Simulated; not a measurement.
## Gd in Im-3m, not its usual structure: which magnetic order is lowest

Does Gd in Im-3m, not its usual structure prefer parallel or opposed moments?

Calculated with an electronic-structure code; PBEsol with U = 6 eV on Gd f; plane-wave spin-polarised DFT, collinear, default PAW files, self-consistent single point.

This is not the structure that Gd takes at ambient pressure and room temperature (hexagonal, No. 194); it is a model or a phase of other conditions.

### Step 1. The structure

The structure is cubic, space group Im-3m (No. 229). The conventional cell has a = 4.050 Å, b = 4.050 Å, c = 4.050 Å, α = 90.00°, β = 90.00°, γ = 90.00°. Nearest to Gd lie 8 Gd at 3.51 Å.

### Step 2. Start 1: ferro +

A self-consistent run from these starting moments shows which magnetic state they lead to.

All moments start parallel, the simplest order.

input.yaml

```yaml
crystal:
  lattice:
    - [-2.025, 2.025, 2.025]
    - [2.025, -2.025, 2.025]
    - [2.025, 2.025, -2.025]
  atoms:
    - { symbol: Gd, position: [0.0, 0.0, 0.0], spin: 7.0 }
magnetization:
  spin_polarized: true
kpoints:
  mp_grid: { grid: [8, 8, 8] }
hamiltonian:
  xc: pbesol
  hubbard:
    sites: [{ species: Gd, l: f, u_eff: 6.0 }]
    projectors: ortho-atomic
scf:
  occupations: { method: fermi_dirac, width: 0.05 }
  lower_state_search: "off"
checkpoint:
  write: ground.run
  compress: false
  write_wavefunctions: false
  write_every: 100000
```

The run is started by

```bash
> dft run input.yaml --threads 4 --pin off --max-ram 8192MiB --backend cpu --events-out ev --progress --plain --runs-dir out
```

Numbers of over 12 decimals in the logs are rounded to 6 here.

The program printed:

```text
Engine: dft, x86_64-unknown-linux-gnu
Pseudopotentials: kind: paw
Pseudopotential: Gd, paw, valence charge 18, recommended cutoff 420 eV (normal), Gd.paw
Functional definition: PBEsol
  exchange = pbesol_x
  correlation = pbesol_c
Crystal: 1 atoms, lattice volume = 33.215 Å³
Basis set: ecut = 420 eV, 627 PW (Γ)
Bands: 17, of which v1, the nominal top of the filled ones, is band 9 counted from 1 (8 counted from 0)
Symmetry: 48 space group operations
Space group: Im-3m (ITA 229), of the structure as read, at distance tolerance 3.2e-5 Å
Magnetic group: BNS 229.140 (UNI 1642), of the structure as read, at distance tolerance 3.2e-5 Å
k-points: 29 of 512
Non-local potential: Gd, projectors of the file, l = 0: 3, l = 1: 2, l = 2: 2, l = 3: 3
PAW form: soft (Blöchl's): semilocal exchange-correlation on the pseudo side does not see the compensation charge
PAW frozen core: Gd, regenerated for the run's functional, and the local potential with it (the file was generated under x = pbe(κ = 0.804, μ = 0.219515), c = pbe(β = 0.066725))
PAW one-centre angular grid: Gd, 590 points (default); XC on 64 Gauss nodes
Initial density: superposition of atomic densities (chi_scale 0.1, normalization cell)
Starting moments: Σ|m| = 7 μB on 1 of 1 site
Initial wavefunctions: pseudopotential atomic-orbital guess
Functional: x = pbesol(κ = 0.804, μ = 0.123457), c = pbesol(β = 0.046)
SCF iter   1: F=—  HF=-9225.426005 eV  |F-HF|=—  |Δ(HF+E_count)|=         —  Δρ=3.00e-1 (↑2.36e-1 ↓3.00e-1)  dr2=1.27e0  dr2_m=2.18e1  M=8.271 μB ∫|m|=8.271 μB  β_m=1.00  ethr=3.10e-3  ⟨swp⟩=5.8  Hψ=4225  notcnv=0
preconditioner: auto → Kerker (q_TF=auto, 2.463 Å⁻¹)  [metal: Δε(μ)=0.098 eV  Ē_g=14.054 eV  σ=0.050 eV  W_gap=0.43  n_scr=12 (ndim 8)  ℏωp=25.8 eV  f_vac=0.000  D(μ)=1.52/eV (n_scr^D=12)]
spin=Collinear: Kerker preconditioning applied to the charge; magnetization (m = ρ↑ − ρ↓) channel mixes plain (no charge-response kernel on spin).
SCF iter   2: F=—  HF=-9221.435781 eV  |F-HF|=—  |Δ(HF+E_count)|=    3.99e0  Δρ=4.06e-2 (↑9.01e-3 ↓4.06e-2)  dr2=5.18e-1  dr2_m=1.34e-1  M=8.054 μB ∫|m|=8.054 μB  β_m=0.30  ethr=3.10e-3  ⟨swp⟩=2.3  Hψ=2464  notcnv=0  defer=60
SCF iter   3: F=—  HF=-9224.928153 eV  |F-HF|=—  |Δ(HF+E_count)|=    3.49e0  Δρ=2.08e-2 (↑1.89e-2 ↓2.08e-2)  dr2=3.02e-2  dr2_m=1.15e-1  M=8.019 μB ∫|m|=8.019 μB  β_m=0.30  ethr=2.88e-3  ⟨swp⟩=2.3  Hψ=2044  notcnv=0  defer=60
SCF iter   4: F=—  HF=-9226.418044 eV  |F-HF|=—  |Δ(HF+E_count)|=    1.49e0  Δρ=1.37e-2 (↑1.37e-2 ↓1.26e-2)  dr2=7.84e-3  dr2_m=5.15e-2  M=7.986 μB ∫|m|=7.986 μB  β_m=0.30  ethr=1.68e-4  ⟨swp⟩=3.4  Hψ=2571  notcnv=0  defer=60
SCF iter   5: F=—  HF=-9227.151846 eV  |F-HF|=—  |Δ(HF+E_count)|=   7.34e-1  Δρ=1.26e-2 (↑1.26e-2 ↓7.25e-3)  dr2=4.68e-3  dr2_m=3.00e-2  M=7.973 μB ∫|m|=7.973 μB  β_m=0.30  ethr=4.36e-5  ⟨swp⟩=2.5  Hψ=2089  notcnv=0  defer=60
SCF iter   6: F=—  HF=-9227.464884 eV  |F-HF|=—  |Δ(HF+E_count)|=   3.13e-1  Δρ=9.20e-3 (↑9.20e-3 ↓5.65e-3)  dr2=3.07e-3  dr2_m=1.67e-2  M=7.967 μB ∫|m|=7.967 μB  β_m=0.30  ethr=2.60e-5  ⟨swp⟩=2.5  Hψ=2169  notcnv=0  defer=60
Mixer restart at iter 6: flushing history
spin-set hold released at iteration 6 (site moments contracting): the magnetisation degrees of freedom join the quasi-Newton model from the next iteration; the mixer history was flushed
SCF iter   7: F=—  HF=-9227.627059 eV  |F-HF|=—  |Δ(HF+E_count)|=   1.62e-1  Δρ=6.15e-3 (↑6.15e-3 ↓3.55e-3)  dr2=1.72e-3  dr2_m=7.09e-3  M=7.963 μB ∫|m|=7.963 μB  β_m=0.64  ethr=1.71e-5  ⟨swp⟩=2.3  Hψ=1580  notcnv=0  defer=60
SCF iter   8: F=—  HF=-9227.786734 eV  |F-HF|=—  |Δ(HF+E_count)|=   1.60e-1  Δρ=9.38e-4 (↑9.38e-4 ↓5.77e-4)  dr2=2.35e-5  dr2_m=1.73e-4  M=7.950 μB ∫|m|=7.950 μB  β_m=0.81  ethr=9.53e-6  ⟨swp⟩=2.6  Hψ=2046  notcnv=0  defer=60
SCF iter   9: F=—  HF=-9227.786856 eV  |F-HF|=—  |Δ(HF+E_count)|=   1.22e-4  Δρ=1.64e-4 (↑1.64e-4 ↓1.39e-4)  dr2=5.62e-7  dr2_m=6.69e-6  M=7.950 μB ∫|m|=7.950 μB  β_m=0.90  ethr=1.30e-7  ⟨swp⟩=2.0  Hψ=1781  notcnv=0  defer=60
SCF iter  10: F=—  HF=-9227.786880 eV  |F-HF|=—  |Δ(HF+E_count)|=   2.40e-5  Δρ=2.29e-4 (↑2.29e-4 ↓2.68e-5)  dr2=1.54e-5  dr2_m=3.32e-6  M=7.949 μB ∫|m|=7.949 μB  β_m=0.71  ethr=5.56e-10  ⟨swp⟩=4.4  Hψ=2774  notcnv=0
SCF iter  11: F=—  HF=-9227.786862 eV  |F-HF|=—  |Δ(HF+E_count)|=   1.77e-5  Δρ=4.28e-5 (↑4.28e-5 ↓1.73e-5)  dr2=8.54e-7  dr2_m=6.48e-8  M=7.949 μB ∫|m|=7.949 μB  β_m=0.85  ethr=3.12e-9  ⟨swp⟩=2.8  Hψ=1756  notcnv=0  defer=60
SCF iter  12: F=-9227.786862 eV  HF=-9227.786862 eV  |F-HF|=2.48e-8  |Δ(HF+E_count)|=   5.60e-7  Δρ=4.76e-6 (↑4.76e-6 ↓2.10e-6)  dr2=9.98e-9  dr2_m=1.90e-9  M=7.949 μB ∫|m|=7.949 μB  ethr=5.56e-10  ⟨swp⟩=1.2  Hψ=2701  notcnv=0
SCF 1 converged in 12 iterations: F = -9227.786862 eV  dr2 = 9.98e-9
  greatest PAW one-centre occupation: 0.999 electrons in one spin orbital (limit 2), on the Gd atom at site 0 (counted from 0), in its partial waves of l = 0
SCF converged after 12 iterations
Magnetization: 7.9494 μB (12.9747 up, 5.0253 down)
Absolute magnetization: 7.9494 μB (∫|ρ↑−ρ↓|, with the PAW one-centre terms)
Spin contamination: 0.0038 ħ² per cell (⟨S²⟩ above its minimum at these occupations)
Per-site moments (μB) at R_I (Å): [(7.560214, 1.446804)]
Free energy (F): -9227.786862 eV
Harris-Foulkes:  -9227.786862 eV  (|F-HF|=2.48e-8)
Internal energy: -9227.774861 eV  (E = F + TS)
E sigma→0 (E₀):  -9227.780861 eV
Entropy (-TS):   -0.012001 eV (-12.001 meV/atom)
Fermi energy:    12.065553 eV
--- Per-component energies (eV) ---
  E_band       = -61.414394
  E_kinetic    = 405.059939
  E_local      = -2119.660644  (includes V_loc(G=0)·N_el)
  E_nonlocal   = 288.037467
  E_hartree    = 871.306213
  E_xc         = -232.001166
  E_vxc        = -252.844568  (∫ρ·V_xc dr)
  E_hubbard    = 0.033884  (on-site DFT+U / exact-exchange correction)
  E_vhub       = -20.924090  (the Hubbard potential's part of the band-sum identity)
  E_paw        = -6345.064866  (= ΣΔE_a)
  E_vpaw       = -103.700653  (= ΣTr[D̂ρ^β])
  E_aug_tail   = 0.000000  (compensation charges beyond the density's cutoff)
  E_ewald      = -2096.146859
  E_core_change = 0.661171  (= ΣΔE_core)
  E_smearing   = -0.012001  (= −TS)
  E_closure    = 0.000000  (closes the sum)
  Σ components = -9227.786862   (vs F -9227.786862, Δ=0.00e0)
Occupation matrices written to <dir>
```

Wall time 1.1 s (4 threads of AMD EPYC 9R45, shared host); peak memory 0.34 GiB.

In the SCF lines HF is the Harris–Foulkes energy and dr2 the Hartree energy of the density residual, in eV; the loop may stop once dr2 is under the threshold and the program's other checks hold. Hψ counts applications of the Hamiltonian.

Site moment by atom:

```tsv
atom	site moment (μB)
Gd1	7.56
```

The run ends ferromagnetic, with moments up to 7.56 μB.

### Step 3. Start 2: antiferro q=(1/2,1/2,1/2) +−

Wavevectors q are in fractions of the reciprocal vectors of the first cell as typed.

Now an order with opposed moments, at the same cutoff and smearing.

The cell is doubled to 2 atoms to hold this order.

input.yaml, the sections that differ from step 2:

```yaml
crystal:
  lattice:
    - [-4.05, 4.05, 4.05]
    - [0.0, 0.0, 4.05]
    - [0.0, 4.05, 0.0]
  atoms:
    - { symbol: Gd, position: [0.0, 0.0, 0.0], spin: 7.0 }
    - { symbol: Gd, position: [0.5, 0.0, 0.0], spin: -7.0 }
kpoints:
  mp_grid: { grid: [4, 8, 8] }
output:
  write_density: true
  write_potential: true
  elf: true
  volumetric_format: npy
# magnetization, hamiltonian, scf, checkpoint: as in step 2
```

The program printed:

```text
[...]
Crystal: 2 atoms, lattice volume = 66.430 Å³
Basis set: ecut = 420 eV, 1309 PW (Γ)
Bands: 30, of which v1, the nominal top of the filled ones, is band 18 counted from 1 (17 counted from 0)
[... 1 set-up line as in the run before ...]
[...]
k-points: 19 of 256
[...]
Starting moments: Σ|m| = 14 μB on 2 of 2 sites
Starting magnetic order: antiferromagnet; a translation exchanges its spin sublattices: spin-degenerate at every k-point
[...]
SCF iter   1: F=—  HF=-18450.704044 eV  |F-HF|=—  |Δ(HF+E_count)|=         —  Δρ=2.70e-1 (↑2.70e-1 ↓2.70e-1)  dr2=2.64e0  dr2_m=4.37e1  M=0.000 μB ∫|m|=15.022 μB  β_m=1.00  ethr=3.10e-3  ⟨swp⟩=4.8  Hψ=2002  notcnv=0
[...]
SCF iter  16: F=-18455.334613 eV  HF=-18455.334613 eV  |F-HF|=1.85e-8  |Δ(HF+E_count)|=   1.19e-7  Δρ=3.19e-6 (↑3.19e-6 ↓3.19e-6)  dr2=6.02e-9  dr2_m=4.55e-9  M=0.000 μB ∫|m|=14.694 μB  ethr=2.78e-10  ⟨swp⟩=5.1  Hψ=1892  notcnv=0
SCF 1 converged in 16 iterations: F = -18455.334613 eV  dr2 = 6.02e-9
[...]
SCF converged after 16 iterations
Magnetization: 0.0000 μB (18.0000 up, 18.0000 down)
Absolute magnetization: 14.6945 μB (∫|ρ↑−ρ↓|, with the PAW one-centre terms)
[...]
Per-site moments (μB) at R_I (Å): [(7.245304, 1.446804), (-7.245304, 1.446804)]
Free energy (F): -18455.334613 eV
[...]
Internal energy: -18455.292054 eV  (E = F + TS)
E sigma→0 (E₀):  -18455.313333 eV
Entropy (-TS):   -0.042559 eV (-21.280 meV/atom)
Fermi energy:    12.169301 eV
[...]
--- Band table (eV; the first three rows and the last of 38) ---
  k-point 0 ↑: bands = [... 14 lower, 3.8563, 7.4095, 10.4892, 10.4892, 13.7730, 13.7730, 13.7730, 15.0464, ... 8 higher]
  k-point 1 ↑: bands = [... 14 lower, 3.8572, 7.8526, 10.7325, 10.8000, 13.4648, 13.5751, 14.1145, 14.9614, ... 8 higher]
  k-point 2 ↑: bands = [... 14 lower, 3.8610, 8.9458, 11.0080, 11.6625, 12.8563, 12.9361, 13.7638, 14.1927, ... 8 higher]
  k-point 18 ↓: bands = [... 14 lower, 3.8556, 12.0486, 12.0486, 12.0486, 12.2660, 12.2660, 12.2660, 14.8685, ... 8 higher]
Occupation matrices written to <dir>
```

It took 0.68 s on 4 threads; peak memory 0.45 GiB; 2 s of CPU time.

Site moment by atom:

```tsv
atom	site moment (μB)
Gd1	7.25
Gd2	-7.25
```

The run ends antiferromagnetic, with moments up to 7.25 μB, 120 meV an atom above the first run in free energy.

### Step 4. Order 3, typed as antiferro q=(0,0,1/2) +−

The density is converged from the given moments; the state reached depends on that start.

This order needs a doubled cell of 2 atoms.

This run holds the same structure in another cell (a 7.015 → 3.507 Å, b 4.050 → 3.507 Å, c 4.050 → 7.015 Å, α 90.0 → 109.5°, β 54.7 → 109.5°, γ 54.7 → 109.5°).

input.yaml, the sections that differ from step 3:

```yaml
crystal:
  lattice:
    - [-2.025, 2.025, 2.025]
    - [2.025, -2.025, 2.025]
    - [4.05, 4.05, -4.05]
  atoms:
    - { symbol: Gd, position: [0.0, 0.0, 0.0], spin: 7.0 }
    - { symbol: Gd, position: [0.0, 0.0, 0.5], spin: -7.0 }
kpoints:
  mp_grid: { grid: [8, 8, 4] }
# magnetization, hamiltonian, scf, checkpoint: as in step 3
# output: removed
```

The program printed:

```text
[...]
Crystal: 2 atoms, lattice volume = 66.430 Å³
Basis set: ecut = 420 eV, 1281 PW (Γ)
Bands: 30, of which v1, the nominal top of the filled ones, is band 18 counted from 1 (17 counted from 0)
Symmetry: 8 space group operations
[...]
k-points: 55 of 256
[...]
Starting moments: Σ|m| = 14 μB on 2 of 2 sites
[...]
Absolute magnetization: 15.2187 μB (∫|ρ↑−ρ↓|, with the PAW one-centre terms)
[...]
Per-site moments (μB) at R_I (Å): [(7.405185, 1.446804), (-7.405185, 1.446804)]
Free energy (F): -18455.407231 eV
[...]
Internal energy: -18455.363386 eV  (E = F + TS)
E sigma→0 (E₀):  -18455.385309 eV
Entropy (-TS):   -0.043845 eV (-21.923 meV/atom)
Fermi energy:    12.140163 eV
[...]
Occupation matrices written to <dir>
[key lines of the parts left out:]
SCF converged after 13 iterations
Magnetization: 0.0000 μB (18.0000 up, 18.0000 down)
```

The job ended after 1 s (4 threads; peak memory 0.54 GiB).

Site moment by atom:

```tsv
atom	site moment (μB)
Gd1	7.41
Gd2	-7.41
```

The run ends antiferromagnetic, with moments up to 7.41 μB, 83.2 meV an atom above the first run in free energy.

### Step 5. Energies of the orders

Lowest of the starts tried; no proof of the ground state. Ranking, by row:

```tsv
typed order	final state	order kept	energy over the lowest (meV an atom)	energy (meV a magnetic atom)	largest moment (μB)	net moment (μB a cell)	atoms
ferro +	ferromagnetic	yes	0	0	7.56	7.949	1
antiferro q=(0,0,1/2) +-	antiferromagnetic	yes	83.25	83.25	7.405	0	2
antiferro q=(1/2,1/2,1/2) +-	antiferromagnetic	yes	119.6	119.6	7.245	0	2
```

### Step 6. Against a Heisenberg model

Couplings from a run on the lowest state (constrained moments), the nearest shells, then any above a tenth of the largest J:

```tsv
pair	distance (Å)	mean J (meV)	range within the shell (meV)
Gd–Gd	3.51	3.21	0
Gd–Gd	4.05	2.02	0
Gd–Gd	5.73	-0.189	0
Gd–Gd	6.72	-4.6e-4	0
Gd–Gd	7.01	-1.01	0
Gd–Gd	8.10	0.186	0
Gd–Gd	8.83	0.220	0
Gd–Gd	9.06	0.0884	0
```

With E = −Σ J e·e over ordered pairs, summed pair by pair out to 11.46 Å, the orders cost (meV a magnetic atom):

```tsv
typed order	self-consistent	from the couplings
ferro +	0.0	0.0
antiferro q=(0,0,1/2) +-	83.2	47.9
antiferro q=(1/2,1/2,1/2) +-	119.6	68.1
```

### Step 7. Results

| Quantity | Value |
| --- | --- |
| lowest state found | ferromagnetic (typed ferro +) |
| largest site moment in that state | 7.56 μB |
| net moment a cell in that state | 7.95 μB |
| next state | antiferromagnetic, 83.2 meV a magnetic atom higher |

In words: Of the runs that finished, the ferromagnetic state from the start «ferro +» lies lowest, with moments up to 7.56 μB, 83 meV a magnetic atom below the next, an antiferromagnetic state. The moments on Gd change by no more than 5 % between the orders, so they keep their size. The couplings rank the orders as the self-consistent runs do; the largest miss is 51.5 meV, on an order at 120 meV.

Caveats: Only free energies at a smearing of 0.05 eV are compared; with states at the Fermi level the differences shift at zero width. Only 3 distinct collinear end states were compared; further patterns, canted and longer-period orders are not in the ranking. The cell is a database entry; whether it is the phase that this substance takes at low temperature was not checked, so the results belong to this structure alone. The program's own search for lower states was off in the run that this rests on. The 4f shell is half filled, so it carries no orbital moment to first order.

[Logs and program files are shortened in this print: banners, set-up blocks, solver, clock and traceback lines can be left out without a mark of their own.]

[Logs are printed without paths, hosts, clocks, repeated set-up lines and the standing remarks that a program may print on its own settings, such as how far it seeks lower states.]

[Hosts, paths, dates, database ids (printed as entryN), source tags and the programs' standing remarks are cut or masked in the printed files.]

[Where a cell is said to come from a database of computed structures, the database is the Materials Project.]
